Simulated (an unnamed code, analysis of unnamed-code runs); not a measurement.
**V_O (F centre) (0) in a 48-atom cell of Li2O (Fm-3m)**

Wanted: the geometry of V_O (F centre) at charge 0 in Li2O (Fm-3m), and the states that it brings. We take a cell of 48 host atoms with 1 O taken out.

Main program and level: unnamed code; plane-wave PAW DFT, LDA; relaxation and single points of a defect supercell.

## 1. Set-up

The cell holds 47 atoms: 32 Li and 15 O. Cell: a = 7.784 Å, b = 7.784 Å, c = 7.784 Å, α = 109.5°, β = 109.5°, γ = 109.5°. It derives from Li2O (space group Fm-3m). Nearest the centre at fractional (0.500, 0.250, 0.250): Li31 at 1.95 Å, Li5 at 1.95 Å, Li11 at 1.95 Å, Li14 at 1.95 Å, Li26 at 1.95 Å, Li25 at 1.95 Å, Li22 at 1.95 Å, Li10 at 1.95 Å.

The host's dielectric constants go in as inputs: 2.93 for the electrons alone, 6.74 with the ions, computed on the host (DFPT, PBEsol, on the LDA cell), and a cell off the functional's own equilibrium shifts the ionic part.

The cell's shortest repeat is 7.8 Å.

## 2. Relaxation, LDA

Random displacements of about 0.05 Å break the site symmetry at the start, so that the relaxation can reach a distorted minimum if there is one. Forces are taken at the zone centre alone.

q0.relax_smeared/input.yaml reads:

```yaml
crystal:
  lattice:
    - [-4.49390788, 4.49390788, 4.49390788]
    - [4.49390788, -4.49390788, 4.49390788]
    - [4.49390788, 4.49390788, -4.49390788]
  atoms:
    - { symbol: Li, position: [0.0, 0.0, 0.25] }
    - { symbol: Li, position: [0.0, 0.25, 0.0] }
    - { symbol: Li, position: [0.0, 0.5, 0.75] }
    - { symbol: Li, position: [0.0, 0.75, 0.5] }
    - { symbol: Li, position: [0.25, 0.0, 0.0] }
    - { symbol: Li, position: [0.25, 0.25, 0.75] }
    - { symbol: Li, position: [0.25, 0.5, 0.5] }
    - { symbol: Li, position: [0.25, 0.75, 0.25] }
    - { symbol: Li, position: [0.5, 0.0, 0.75] }
    - { symbol: Li, position: [0.5, 0.25, 0.5] }
    - { symbol: Li, position: [0.5, 0.5, 0.25] }
    - { symbol: Li, position: [0.5, 0.75, 0.0] }
    - { symbol: Li, position: [0.75, 0.0, 0.5] }
    - { symbol: Li, position: [0.75, 0.25, 0.25] }
    - { symbol: Li, position: [0.75, 0.5, 0.0] }
    - { symbol: Li, position: [0.75, 0.75, 0.75] }
    - { symbol: Li, position: [0.0, 0.0, 0.75] }
    - { symbol: Li, position: [0.0, 0.25, 0.5] }
    - { symbol: Li, position: [0.0, 0.5, 0.25] }
    - { symbol: Li, position: [0.0, 0.75, 0.0] }
    - { symbol: Li, position: [0.25, 0.0, 0.5] }
    - { symbol: Li, position: [0.25, 0.25, 0.25] }
    - { symbol: Li, position: [0.25, 0.5, 0.0] }
    - { symbol: Li, position: [0.25, 0.75, 0.75] }
    - { symbol: Li, position: [0.5, 0.0, 0.25] }
    - { symbol: Li, position: [0.5, 0.25, 0.0] }
    - { symbol: Li, position: [0.5, 0.5, 0.75] }
    - { symbol: Li, position: [0.5, 0.75, 0.5] }
    - { symbol: Li, position: [0.75, 0.0, 0.0] }
    - { symbol: Li, position: [0.75, 0.25, 0.75] }
    - { symbol: Li, position: [0.75, 0.5, 0.5] }
    - { symbol: Li, position: [0.75, 0.75, 0.25] }
    - { symbol: O, position: [0.0, 0.0, 0.0] }
    - { symbol: O, position: [0.0, 0.25, 0.75] }
    - { symbol: O, position: [0.0, 0.5, 0.5] }
    - { symbol: O, position: [0.0, 0.75, 0.25] }
    - { symbol: O, position: [0.25, 0.0, 0.75] }
    - { symbol: O, position: [0.25, 0.25, 0.5] }
    - { symbol: O, position: [0.25, 0.5, 0.25] }
    - { symbol: O, position: [0.25, 0.75, 0.0] }
    - { symbol: O, position: [0.5, 0.0, 0.5] }
    - { symbol: O, position: [0.5, 0.25, 0.25] }
    - { symbol: O, position: [0.5, 0.5, 0.0] }
    - { symbol: O, position: [0.5, 0.75, 0.75] }
    - { symbol: O, position: [0.75, 0.0, 0.25] }
    - { symbol: O, position: [0.75, 0.25, 0.0] }
    - { symbol: O, position: [0.75, 0.5, 0.75] }
    - { symbol: O, position: [0.75, 0.75, 0.5] }
  supercell: [1, 1, 1]
  defects: [{ vacancy: 41 }]
basis:
  ecutwfc: 420
  xc_grid: 2
hamiltonian:
  xc: lda
kpoints:
  mp_grid: { grid: [1, 1, 1] }
scf:
  occupations: { method: fermi_dirac, width: 0.01 }
  max_iter: 80
output:
  forces: true
  charged_corrections: { epsilon: 2.93, static_epsilon: 6.74 }
relax:
  f_tol: 0.01
  max_steps: 80
  random_displacement: { amplitude: 0.05, seed: 8 }
checkpoint:
  write: "../q0.relax_smeared.run"
  compress: false
  write_wavefunctions: true
  write_every: 100000
```

The run is started by

```console
> dft run input.yaml --threads 4 --pin off --max-ram 7536MiB --backend cpu --events-out ev --progress --plain --runs-dir out
```

Numbers of over 12 decimals in the logs are rounded to 6 here.

Log:

```text
[... repeated set-up lines and file paths are left out, and long positions are rounded to six places ...]
Engine: dft, x86_64-unknown-linux-gnu
Pseudopotentials: kind: paw
Pseudopotential: Li, paw, valence charge 3, recommended cutoff 420 eV (normal), Li.paw
Pseudopotential: O, paw, valence charge 6, recommended cutoff 420 eV (normal), O.paw
Functional definition: SPW92
  exchange = slater_x
  correlation = pw_c
Crystal: 47 atoms, lattice volume = 363.022 Å³
Basis set: ecut = 420 eV, 7011 PW (Γ), exchange–correlation on 108×108×108 points (8 copies of the dense FFT grid, shifted against one another)
Bands: 140, of which v1, the nominal top of the filled ones, is band 93 counted from 1 (92 counted from 0)
Symmetry: 1 space group operations
k-points: 1
Non-local potential: Li, projectors of the file, l = 0: 3, l = 1: 2, l = 2: 1
Non-local potential: O, projectors of the file, l = 0: 2, l = 1: 2, l = 2: 1
PAW form: soft (Blöchl's): semilocal exchange-correlation on the pseudo side does not see the compensation charge
PAW frozen core: O, regenerated for the run's functional, and the local potential with it (the file was generated under x = pbe(κ = 0.804, μ = 0.219515), c = pbe(β = 0.066725))
PAW one-centre angular grid: Li, 110 points (default); XC on 64 Gauss nodes
PAW one-centre angular grid: O, 110 points (default); XC on 64 Gauss nodes
Initial density: superposition of atomic densities (neutral atoms: chi_scale 0, normalization atom), corrected by the library's trained network
Initial wavefunctions: pseudopotential atomic-orbital guess
Functional: x = slater, c = lda
SCF iter   1: F=—  HF=-14830.606660 eV  |F-HF|=—  |Δ(HF+E_count)|=         —  Δρ=1.57e-2  dr2=7.41e-1  ethr=1.77e-3  ⟨swp⟩=5.0  Hψ=540  notcnv=0  defer=31
preconditioner: auto → Resta (q_TF=auto, 2.441 Å⁻¹)  ε∞=3.0  [insulator: Δε(μ)=2.591 eV  Ē_g=15.218 eV  σ=0.010 eV  W_gap=1.00  n_scr=86 (ndim 8)  ℏωp=21.5 eV  f_vac=0.000  D(μ)=0.00/eV (n_scr^D=0)  ε∞_Penn≈3.0]
SCF iter   2: F=—  HF=-14830.294141 eV  |F-HF|=—  |Δ(HF+E_count)|=   3.13e-1  Δρ=5.54e-3  dr2=9.78e-2  ethr=3.98e-4  ⟨swp⟩=3.0  Hψ=257  notcnv=0  defer=40
SCF iter   3: F=—  HF=-14830.242129 eV  |F-HF|=—  |Δ(HF+E_count)|=   5.20e-2  Δρ=1.02e-3  dr2=3.40e-3  ethr=5.26e-5  ⟨swp⟩=2.0  Hψ=200  notcnv=0  defer=40
SCF iter   4: F=—  HF=-14830.241270 eV  |F-HF|=—  |Δ(HF+E_count)|=   8.59e-4  Δρ=2.07e-4  dr2=1.79e-4  ethr=1.83e-6  ⟨swp⟩=2.0  Hψ=118  notcnv=0  defer=40
SCF iter   5: F=—  HF=-14830.241242 eV  |F-HF|=—  |Δ(HF+E_count)|=   2.82e-5  Δρ=4.17e-5  dr2=7.18e-6  ethr=9.61e-8  ⟨swp⟩=2.0  Hψ=145  notcnv=0  defer=40
SCF iter   6: F=-14830.241239 eV  HF=-14830.241240 eV  |F-HF|=1.08e-6  |Δ(HF+E_count)|=   1.92e-6  Δρ=2.00e-5  dr2=1.24e-6  ethr=1.34e-9  ⟨swp⟩=4.0  Hψ=337  notcnv=0
SCF 1 converged in 6 iterations: F = -14830.241239 eV  dr2 = 1.24e-6
  greatest PAW one-centre occupation: 1.001 electrons in one spin orbital (limit 2), on the Li atom at site 29 (counted from 0), in its partial waves of l = 0
relax step   1: F+E_penalty+E_count = -14830.24123895 eV  Δ(F+E_penalty+E_count) = +0.000e0 eV  max|allowed force component| = 7.695e-1 eV/Å  Δτ_max = 0.0000 Å  (6 SCF iters, dr2 threshold 2.50e-6 eV, accepted)
[... the SCF cycles and remarks between the steps are left out from here to the last step ...]
relax step   2: F+E_penalty+E_count = -14830.73336547 eV  Δ(F+E_penalty+E_count) = -4.921e-1 eV  max|allowed force component| = 4.666e-1 eV/Å  Δτ_max = 0.0732 Å  (6 SCF iters, dr2 threshold 3.70e-5 eV, accepted)
relax step   3: F+E_penalty+E_count = -14830.97847011 eV  Δ(F+E_penalty+E_count) = -2.451e-1 eV  max|allowed force component| = 8.525e-3 eV/Å  Δτ_max = 0.0744 Å  (6 SCF iters, dr2 threshold 1.36e-5 eV, accepted)
iter 1 solved again at ethr=8.14e-11 eV; its pass at ethr=3.10e-3 eV (dr2=1.51e-7 eV) is discarded
SCF iter   1: F=—  HF=-14830.978470 eV  |F-HF|=—  |Δ(HF+E_count)|=         —  Δρ=6.45e-6  dr2=1.51e-7  ethr=8.14e-11  ⟨swp⟩=1.0  Hψ=383  notcnv=0  defer=40
iter 2 did not close the SCF: its close was put off for the readings that it lacked (scf_convergence_deferred on its scf_iter line)
SCF iter   2: F=-14830.978470 eV  HF=-14830.978470 eV  |F-HF|=2.61e-8  |Δ(HF+E_count)|=   3.01e-8  Δρ=2.80e-6  dr2=4.92e-8  ethr=8.13e-11  ⟨swp⟩=2.0  Hψ=125  notcnv=0  defer=40
iter 3 did not close the SCF: its close was put off for the readings that it lacked (scf_convergence_deferred on its scf_iter line)
SCF iter   3: F=-14830.978470 eV  HF=-14830.978470 eV  |F-HF|=3.15e-9  |Δ(HF+E_count)|=   1.19e-8  Δρ=7.35e-7  dr2=5.14e-9  ethr=2.65e-11  ⟨swp⟩=2.0  Hψ=127  notcnv=0  defer=40
iter 4 did not close the SCF: its close was put off for the readings that it lacked (scf_convergence_deferred on its scf_iter line)
SCF iter   4: F=-14830.978470 eV  HF=-14830.978470 eV  |F-HF|=4.55e-11  |Δ(HF+E_count)|=   1.67e-9  Δρ=1.10e-7  dr2=5.80e-11  ethr=2.76e-12  ⟨swp⟩=2.0  Hψ=146  notcnv=0  defer=40
iter 5 did not close the SCF: its close was put off for the readings that it lacked (scf_convergence_deferred on its scf_iter line)
SCF iter   5: F=-14830.978470 eV  HF=-14830.978470 eV  |F-HF|=0.00e0  |Δ(HF+E_count)|=  7.28e-12  Δρ=3.64e-8  dr2=3.85e-12  ethr=1.00e-12  ⟨swp⟩=1.0  Hψ=100  notcnv=0  defer=40
SCF iter   6: F=-14830.978470 eV  HF=-14830.978470 eV  |F-HF|=1.82e-12  |Δ(HF+E_count)|=  1.82e-12  Δρ=7.13e-9  dr2=1.48e-13  ethr=1.00e-12  ⟨swp⟩=1.0  Hψ=244  notcnv=0
SCF 4 converged in 6 iterations: F = -14830.978470 eV  dr2 = 1.48e-13
relax step   4: F+E_penalty+E_count = -14830.97847015 eV  Δ(F+E_penalty+E_count) = -4.714e-8 eV  max|allowed force component| = 8.533e-3 eV/Å  Δτ_max = 0.0000 Å  (6 SCF iters, accepted)
NSCF: frozen V_eff on 1 k-points
the band table was solved once a step of the walk had ended and its energy, with any forces and stress, was formed, with the checks that follow a solve (720 applications of the Hamiltonian). They found nothing against the state; [...]
SCF converged after 6 iterations
Free energy (F): -14830.978470 eV
Harris-Foulkes:  -14830.978470 eV  (|F-HF|=1.82e-12)
Internal energy: -14830.978470 eV  (E = F + TS)
E sigma→0 (E₀):  -14830.978470 eV
Fermi energy:    6.740288 eV
--- Per-component energies (eV) ---
  E_band       = -2679.239445
  E_kinetic    = 3398.187114
  E_local      = -8848.848068  (includes V_loc(G=0)·N_el)
  E_nonlocal   = -297.603247
  E_hartree    = 2944.090530
  E_xc         = -1467.204013
  E_vxc        = -1893.971360  (∫ρ·V_xc dr)
  E_paw        = -2805.794534  (= ΣΔE_a)
  E_vpaw       = -925.222985  (= ΣTr[D̂ρ^β])
  E_aug_tail   = 0.038037  (compensation charges beyond the density's cutoff)
  E_ewald      = -7755.298113
  E_core_change = 1.453822  (= ΣΔE_core)
  E_smearing   = -0.000000  (= −TS)
  E_closure    = -0.000000  (closes the sum)
  Σ components = -14830.978470   (vs F -14830.978470, Δ=0.00e0)
--- Forces (eV/Å), atoms counted from 1 ---
  atom   1  Li     0.00420274    -0.00060987    -0.00158990
  atom   2  Li     0.00512209     0.00279239    -0.00544562
  [... 2 atoms left out ...]
  atom   5  Li    -0.00225950    -0.00573269    -0.00425958
  [... 4 atoms left out ...]
  atom  10  Li     0.00581312     0.00758109    -0.00241666
  atom  11  Li     0.00623083    -0.00656166     0.00679904
  [... 2 atoms left out ...]
  atom  14  Li    -0.00669989     0.00246669     0.00615474
  [... 7 atoms left out ...]
  atom  22  Li     0.00398489     0.00092347     0.00121867
  [... 2 atoms left out ...]
  atom  25  Li    -0.00031619    -0.00073362     0.00045371
  atom  26  Li     0.00040603    -0.00395027     0.00323420
  [... 4 atoms left out ...]
  atom  31  Li     0.00207207    -0.00013707     0.00043027
  [... 9 atoms left out ...]
  atom  41  O     -0.00140932     0.00366719    -0.00589268
  atom  42  O     -0.00175898    -0.00662107     0.00488837
  [... 5 atoms left out ...]
  max |Σ_I F_I| component: 2.54e-8 eV/Å
--- Band table (eV) ---
  k-point 0: bands = ["-38.8081", "-38.6382", "-38.6381", "-38.6379", [... 132 left out ...] "16.7584", "16.7587", "16.8272", "16.8291"]
--- Relaxed structure (4 steps of the walk, 4 accepted, 0 SCFs on fresh bases) ---
  F+E_penalty+E_count = -14830.97847015 eV   max|allowed force component| = 8.533e-3 eV/Å
  atoms:
    - { symbol: Li, position: [-0.000615, -0.001753, 0.249703] }
    - { symbol: Li, position: [-0.000589, 0.249483, -0.001550] }
    [... 2 atoms left out ...]
    - { symbol: Li, position: [0.237748, -0.012881, -0.012414] }
    [... 4 atoms left out ...]
    - { symbol: Li, position: [0.499805, 0.249402, 0.511797] }
    - { symbol: Li, position: [0.499986, 0.511474, 0.249878] }
    [... 2 atoms left out ...]
    - { symbol: Li, position: [0.762220, 0.249560, 0.250070] }
    [... 7 atoms left out ...]
    - { symbol: Li, position: [0.236979, 0.249328, 0.249613] }
    [... 2 atoms left out ...]
    - { symbol: Li, position: [0.499994, -0.013379, 0.249830] }
    - { symbol: Li, position: [0.499966, 0.249308, -0.012843] }
    [... 4 atoms left out ...]
    - { symbol: Li, position: [0.762887, 0.512328, 0.512826] }
    [... 9 atoms left out ...]
    - { symbol: O, position: [0.499978, -0.001378, 0.500667] }
    - { symbol: O, position: [0.500001, 0.500301, -0.000994] }
    [... 5 atoms left out ...]
```

Wall time 1.9 s (4 threads of AMD EPYC 9R45, shared host); peak memory 0.52 GiB; 6.1 s of CPU time.

Relaxation path:

| step | energy less that of the first step (eV) | largest force component (eV/Å) |
| --- | --- | --- |
| 1 | 0.0000 | 0.7695 |
| 2 | -0.4921 | 0.4666 |
| 3 | -0.7372 | 0.0085 |
| 4 | -0.7372 | 0.0085 |

The atoms that moved most (Å, from the sites as typed, ahead of the random displacement, the mean shift of all atoms taken out):

| atom | dx | dy | dz | length |
| --- | --- | --- | --- | --- |
| Li31 | 0.058 | 0.059 | 0.057 | 0.101 |
| Li22 | 0.057 | -0.059 | -0.058 | 0.100 |
| Li25 | -0.058 | 0.058 | -0.058 | 0.100 |
| Li26 | -0.058 | -0.056 | 0.056 | 0.098 |
| Li5 | -0.056 | -0.055 | -0.055 | 0.096 |
| Li14 | -0.054 | 0.056 | 0.054 | 0.094 |
| Li10 | 0.054 | 0.053 | -0.055 | 0.094 |
| Li11 | 0.054 | -0.054 | 0.054 | 0.093 |

The largest force component ends at 0.0085 eV/Å, within the tolerance of 0.01 eV/Å. The energy fell by 0.74 eV, counted from the randomly displaced start.

The atoms nearest to the centre after the run:

| atom | distance (Å) |
| --- | --- |
| Li11 | 2.036 |
| Li10 | 2.040 |
| Li14 | 2.042 |
| Li5 | 2.043 |
| Li26 | 2.044 |
| Li22 | 2.045 |
| Li31 | 2.045 |
| Li25 | 2.050 |

(Continued in part 2 of 2.)

[Logs are printed without paths, hosts, clocks, repeated set-up lines and the standing remarks that a program may print on its own settings, such as how far it seeks lower states.]

[Hosts, paths, dates, database ids (printed as entryN), source tags and the programs' standing remarks are cut or masked in the printed files.]

[A defect's name tells the site on which it was built; relaxed atoms can leave that site.]

[For some hosts the program warned that the k-mesh of the response run may be too coarse for force constants and the static dielectric constant; such warnings are not shown here.]
